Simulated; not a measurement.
## Zn (P6_3/mmc, 2 atoms in the cell): mode 4 E2g against volume, fitted and tested on a withheld row

The database entry behind the starting cell differs from later determinations by our own check (about 0.3 % long), so it need not match the best structure at ambient conditions.

System: Zn (P6_3/mmc, 2 atoms in the cell), 2 Zn in the cell. From the study “Phonons of Zn (P6_3/mmc, 2 atoms in the cell) against volume”.

Method: DFT PBEsol, scalar-relativistic, plane waves, PAW; PAW set soft_1. Settings shared by all rows: cutoff 420 eV, 18×18×8 k-mesh. These are harmonic frequencies at zero temperature: anharmonic shifts, linewidths and thermal expansion are left out. The PAW files were made for PBE; the program adapts parts of them to the functional of the run, but their partial waves stay those of PBE, an approximation that was not tested in this session. Only the zone centre was solved, so an instability at another wavevector cannot show here.

Each mode is tracked from rest by its pattern, and modes that stay within 0.3 cm⁻¹ of each other stand once; shape and atoms are relaxed in each cell where symmetry leaves them free; all runs use 18×18×8 k points and Methfessel-Paxton smearing of 0.2 eV.

Results; the value marked ? is withheld:

```
volume (Å³/atom)  mode 4 E2g (cm⁻¹)
          12.831             107.15
          13.116                  ?
          13.402              87.24
          13.687              83.04
          13.972              78.45
          14.114              75.62
          14.257              73.09
          14.542              69.26
          14.827              65.87
          15.112              62.78
```

Fit the rows given and predict the mode 4 E2g at volume = 13.116 Å³/atom.

**Law.** A mode obeys ln ω = const − γ ln V where its Grüneisen parameter γ is constant; over this range γ drifts, so a cubic in u = ln(V/14.114) is fitted. In symbols, ln ω = c0 + c1 u + c2 u² + c3 u³, with mode 4 E2g in cm⁻¹.

**Fit.** Least squares on 9 rows gives c0 = 4.3232, c1 = -2.7146, c2 = 3.853 and c3 = -62.9881.

```
volume (Å³/atom)    ln ω  computed      fit  computed − fit
          12.831  4.6742    107.15  106.850           0.300
          13.402  4.4687     87.24   88.480          -1.240
          13.687  4.4193     83.04   82.439           0.601
          13.972  4.3625     78.45   77.564           0.886
          14.114  4.3257     75.62   75.430           0.190
          14.257  4.2917     73.09   73.417          -0.327
          14.542  4.2379     69.26   69.677          -0.417
          14.827  4.1877     65.87   66.104          -0.234
          15.112  4.1396     62.78   62.529           0.251
```

At u = 0 the slope gives γ = −c1 = 2.71, and γ changes by −2 c2 = -7.71 per unit of ln V.

**Prediction.** At volume = 13.116 Å³/atom, the fit gives ln ω = 4.5678, so the law predicts 96.335 cm⁻¹. The computed value is 91.82 cm⁻¹, 4.515 below the prediction (4.7 % of it). The row lies between fitted rows, so this is an interpolation.

So the prediction fails: the law follows the fitted rows but not this one.

Measured cost of this study's runs, whether or not they are used above (PBEsol, Zn, 2 atoms, k-mesh 18×18×8, cutoff 420 eV), all on 4 threads of AMD EPYC 7B13 (Zen 3), shared host:

| run | runs | wall time |
| --- | --- | --- |
| cell relaxation | 11 | 4.8 to 9.3 s each |
| DFPT phonons | 10 | 11 to 13 s each |

[Logs are printed without paths, hosts, clocks, repeated set-up lines and the standing remarks that a program may print on its own settings, such as how far it seeks lower states.]

[Hosts, paths, dates, database ids (printed as entryN), source tags and the programs' standing remarks are cut or masked in the printed files.]
